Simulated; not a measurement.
# Starting-point dependence of the GW gap of LiBH4 (Ama2), part 2 of 2

Aim: G0W0 for LiBH4 (Ama2) on several starting functionals, at one mesh, band count and screening cutoff.

G0W0 on several functionals, plane waves, PAW. Known limits of the many-body steps: not at the basis limit; coarse k mesh.

So far. Step 2 (G0W0 on PBE): The gap on the mesh goes from 5.42 eV to 8.10 eV, a correction of +2.68 eV. Between the two edge states, bare exchange in place of the xc potential would open the gap by 7.85 eV, and correlation takes back 5.17 eV.

In doubt: masses and optical values from hybrid runs of this build are listed as unsure (steps 3, 4), which bears on the screening that GW takes from such a start.

## 3. G0W0 on HSE06

The same correction from a different start measures what one shot leaves open.

This step: G0W0 on HSE06, plane waves, PAW.

input.yaml

```yaml
crystal:
  lattice:
    - [6.395167, 0.0, 0.0]
    - [0.0, 2.815843, 2.789496]
    - [0.0, -2.815843, 2.789496]
  atoms:
    - { symbol: Li, position: [0.5, 0.005481, 0.005481] }
    - { symbol: Li, position: [0.0, 0.005481, 0.005481] }
    - { symbol: B, position: [0.75, 0.514749, 0.981264] }
    - { symbol: B, position: [0.25, 0.981264, 0.514749] }
    - { symbol: H, position: [0.594836, 0.52733, 0.163225] }
    - { symbol: H, position: [0.405164, 0.163225, 0.52733] }
    - { symbol: H, position: [0.905164, 0.52733, 0.163225] }
    - { symbol: H, position: [0.094836, 0.163225, 0.52733] }
    - { symbol: H, position: [0.75, 0.738911, 0.773245] }
    - { symbol: H, position: [0.25, 0.773245, 0.738911] }
    - { symbol: H, position: [0.75, 0.256414, 0.810946] }
    - { symbol: H, position: [0.25, 0.810946, 0.256414] }
kpoints:
  mp_grid: { grid: [2, 4, 4] }
hamiltonian:
  xc: hse06
scf:
  occupations: { method: fixed }
gw:
  n_empty_bands: 419
  ecut_chi: 150.0
  qp_bands: [v4, c4]
  qp_kpoints: band_edges
  screening: { model: contour_deformation }
```

Launch:

```sh
dft run input.yaml --threads 3 --pin off --max-ram 64512MiB --backend cuda --events-out ev --progress --plain --runs-dir out --devices 1 --max-vram 24GiB  # rebuilt from the run's record
```

Numbers of over 12 decimals in the logs are rounded to 6 here.

Log:

```text
GPUs: using 1 of 1 available (devices: 1).
[...]
davidson cushion auto → on  (no smearing: the cushion is to keep the highest requested band from converging to the state above it; pin scf.eigensolver.cushion to override)
[...]
GPU FFT provider: cuFFT
GPU libraries: cuBLAS 13.8.2, cuFFT 12.4.0, cuSOLVER 12.3.4
Crystal: 12 atoms, lattice volume = 100.465 Å³
Basis set: ecut = 420 eV, 1981 PW (Γ)
Bands: 22, of which v1, the nominal top of the filled ones, is band 10 counted from 1 (9 counted from 0)
Symmetry: 4 space group operations
[...]
k-points: 14 of 32 (time reversal used)
[...]
GPU buffer pool allocated for 32805 grid points (all kernels)
[...]
SCF iter   1: F=—  HF=-851.969675 eV  |F-HF|=—  |Δ(HF+E_count)|=         —  Δρ=1.04e-3  dr2=6.98e-4  ethr=1.77e-3  ⟨swp⟩=2.1  Hψ=2431  notcnv=0
[...]
SCF iter   2: F=-851.970536 eV  HF=-851.970298 eV  |F-HF|=2.38e-4  |Δ(HF+E_count)|=   6.23e-4  Δρ=4.84e-4  dr2=1.38e-4  ethr=3.49e-6  ⟨swp⟩=3.4  Hψ=861  notcnv=0
SCF 1 stopped early in 2 iterations: F = -851.970536 eV  dr2 = 1.38e-4
[...]
GPU FFT provider: cuFFT
GPU libraries: cuBLAS 13.8.2, cuFFT 12.4.0, cuSOLVER 12.3.4
[...]
GPU buffer pool allocated for 32805 grid points (all kernels)
[...]
Frozen-core exchange: fock
[...]
Internal energy: -852.734629 eV  (E = F + TS)
E sigma→0 (E₀):  -852.734629 eV
Fermi energy:    -2.994424 eV
[...]
--- Band table (eV; the first three rows and the last of 14) ---
  k-point 0: bands = [... 6 lower, -3.8836, -3.2486, -3.1615, -3.0779, 4.5693, 5.6468, 6.9193, 7.1793, ... 6 higher]
  k-point 1: bands = [... 6 lower, -4.1886, -3.5274, -3.5071, -2.9944, 5.1986, 6.3935, 6.8516, 7.5670, ... 6 higher]
  k-point 2: bands = [... 6 lower, -4.6743, -3.9929, -3.3113, -3.0021, 6.0099, 6.6686, 6.7924, 6.9906, ... 6 higher]
  k-point 13: bands = [... 6 lower, -4.5847, -4.5847, -3.9840, -3.9840, 4.4407, 4.4407, 7.1217, 7.1217, ... 6 higher]
  guard bands above this table: 2 of the run's 22 bands. The solve was not asked for them (output.publish_guard_bands: true or output.eigenvalues: true publishes all)
[...]
0     7     -3.8836   -17.0453     1.9897   -13.5348  0.8236    -5.4244    -5.4044  root
     0     8     -3.2486   -17.2109     1.8006   -13.9029  0.8282    -4.7738    -4.7561  root
     0     9     -3.1615   -17.1823     1.7780   -13.9230  0.8288    -4.6596    -4.6428  root
     0    10     -3.0779   -17.1320     1.7605   -13.8962  0.8291    -4.5697    -4.5531  root
     0    11      4.5693    -3.6573    -3.0896    -7.4195  0.8683     5.2445     5.2418  root
     0    12      5.6468    -4.6588    -3.3338    -8.6578  0.8590     6.3149     6.3120  root
     0    13      6.9193    -3.7573    -3.3103    -7.8707  0.8645     7.7267     7.7225  root
     0    14      7.1793    -3.4293    -3.3946    -7.7333  0.8636     8.0941     8.0886  root
[...]
13    11      4.4407    -3.5300    -2.9757    -7.1177  0.8692     5.0549     5.0528  root
    13    12      4.4407    -3.5300    -2.9757    -7.1177  0.8692     5.0549     5.0528  root
    13    13      7.1217    -3.4546    -3.2913    -7.4535  0.8625     7.8326     7.8292  root
    13    14      7.1217    -3.4546    -3.2913    -7.4535  0.8625     7.8326     7.8292  root
[key lines of the parts left out:]
Free energy (F): -852.734629 eV
```

It took 43 s on 1 × NVIDIA H100 80GB HBM3 (shared by 3 runs) with 3 threads of AMD EPYC 7R13 (Zen 3), shared host; peak memory 1.9 GiB.

Numbers from this step:

| Property | Result |
| --- | --- |
| bands summed | 429 |
| RPA ε∞ on this mesh (eigenvalues) | 2.192, 2.198, 2.198 |
| plane waves in the screening matrix | 409 |
| q-points in the mesh | 32 |
| G0W0 gap on the mesh | 8.667 eV |
| k of the valence top | 0, 0, 0.25 |
| k of the conduction bottom | 0, -0.5, -0.5 |
| starting gap on the mesh | 6.607 eV |
| Z at the valence top | 0.8288 |
| Z at the conduction bottom | 0.8734 |
| least direct G0W0 gap on the computed points | 9.585 eV |

Against the run with 2×4×4 mesh, 419 empty bands, screening to 150 eV on PBE, the gap moves by +0.57 eV, while the start moved by +1.19 eV.

## 4. G0W0 on PBE0

This step: G0W0 on PBE0, plane waves, PAW.

input.yaml: that of step 3 with these lines changed.

```diff
@@ -21,3 +21,3 @@
 hamiltonian:
-  xc: hse06
+  xc: pbe0
 scf:
```

Log:

```text
GPUs: using 1 of 1 available (devices: 1).
[...]
GPU FFT provider: cuFFT
GPU libraries: cuBLAS 13.8.2, cuFFT 12.4.0, cuSOLVER 12.3.4
Crystal: 12 atoms, lattice volume = 100.465 Å³
Basis set: ecut = 420 eV, 1981 PW (Γ)
Bands: 22, of which v1, the nominal top of the filled ones, is band 10 counted from 1 (9 counted from 0)
Symmetry: 4 space group operations
[...]
k-points: 14 of 32 (time reversal used)
[...]
0    13      7.2798    -3.7490    -3.2016    -7.4974  0.8724     7.8282     7.8266  root
     0    14      7.5454    -3.4247    -3.2816    -7.3597  0.8716     8.2012     8.1987  root
[...]
13    11      4.7885    -3.5176    -2.8801    -6.7536  0.8770     5.1450     5.1444  root
    13    12      4.7885    -3.5176    -2.8801    -6.7536  0.8770     5.1450     5.1444  root
    13    13      7.4796    -3.4441    -3.1818    -7.0803  0.8707     7.9352     7.9340  root
    13    14      7.4796    -3.4441    -3.1818    -7.0803  0.8707     7.9352     7.9340  root
[key lines of the parts left out:]
Free energy (F): -852.944079 eV
Fermi energy:    -3.392285 eV
```

Elapsed: 30 s, on 1 × NVIDIA H100 80GB HBM3 (shared by 3 runs) with 3 threads; peak memory 1.9 GiB; 40 s of CPU time.

Numbers from this step:

```yaml
bands_summed: 429
rpa_eps_infinity_on_this_mesh_eigenvalues: 2.123, 2.128, 2.129
plane_waves_in_the_screening_matrix: 409
g0w0_gap_on_the_mesh: 8.883 eV
k_of_the_valence_top: 0, 0, 0.25
k_of_the_conduction_bottom: 0, -0.5, -0.5
starting_gap_on_the_mesh: 7.344 eV
least_direct_g0w0_gap_on_the_computed_points: 9.813 eV
```

Against the run with 2×4×4 mesh, 419 empty bands, screening to 150 eV on HSE06, the gap moves by +0.22 eV, while the start moved by +0.74 eV.

## 5. Side by side

All on the 2×4×4 mesh with 419 empty bands and screening to 150 eV. Times are wall times on 1 × NVIDIA H100 80GB HBM3 (shared by 3 runs) with 3 threads of AMD EPYC 7R13 (Zen 3), shared host, good to a factor of about two.

```
start  starting gap (eV)  shift (eV)  G0W0 gap (eV)  RPA ε∞ (harmonic mean)  Z (valence, conduction)  time
  PBE               5.42       +2.68           8.10                    2.41               0.80, 0.85  12 s
HSE06               6.61       +2.06           8.67                    2.20               0.83, 0.87  43 s
 PBE0               7.34       +1.54           8.88                    2.13               0.84, 0.88  30 s
```

How the two edges are built up, in eV (the quasiparticle level is the starting level plus Σx plus Σc less Vxc):

```
  run               edge  start      Σx     Σc     Vxc     Z     QP
  PBE        valence top  -2.10  -17.22   2.08  -13.16  0.80  -4.08
  PBE  conduction bottom   3.31   -3.34  -3.09   -7.14  0.85   4.02
HSE06        valence top  -2.99  -17.25   1.76  -14.03  0.83  -4.46
HSE06  conduction bottom   3.61   -3.20  -2.91   -6.70  0.87   4.20
 PBE0        valence top  -3.39  -17.25   1.63  -14.42  0.84  -4.59
 PBE0  conduction bottom   3.95   -3.19  -2.81   -6.34  0.88   4.29
```

For a hybrid start, Vxc holds its share of exact exchange.

## 6. What came out

- G0W0@PBE: 8.10 eV (start 5.42 eV)
- G0W0@HSE06: 8.67 eV (start 6.61 eV)
- G0W0@PBE0: 8.88 eV (start 7.34 eV)
- known limits: not at the basis limit; coarse k mesh

The starting gaps span 1.93 eV and the G0W0 gaps 0.79 eV. Between PBE and PBE0, 0.79 eV of the 1.93 eV survives, 41 %. PBE0 screens less than PBE (ε∞ 2.13 against 2.41). Of the 0.79 eV by which its G0W0 gap is higher, the correlation part gives +0.73 eV, and exchange with the one-particle terms, which follow the orbitals, +0.06 eV. The smallest correction, +1.54 eV, is on PBE0, the start nearest to reproducing itself. Bands and cutoff are finite, so the gap is not at the basis limit. The miss can reach some tenths of an eV and take either sign; the mesh is an error of its own. The 2×4×4 mesh is coarse for this cell (its supercell is 13 Å along the shortest edge). The RPA ε∞ on it, from the PBE start, is 2.41; such meshes misread the long-range screening, most where the gap is narrow.

[Paths, hosts, dates, memory and timing lines, banners, echoed tables and standing remarks are left out of the program output.]

[Logs are printed without paths, hosts, clocks, repeated set-up lines and the standing remarks that a program may print on its own settings, such as how far it seeks lower states.]

[Runs of the session that timed out or met a known fault of the program may be left out.]

[Cells called generated may have been cut or substituted from an entry of the Crystallography Open Database or the Materials Project.]

[Hosts, paths, dates, database ids (printed as entryN), source tags and the programs' standing remarks are cut or masked in the printed files.]
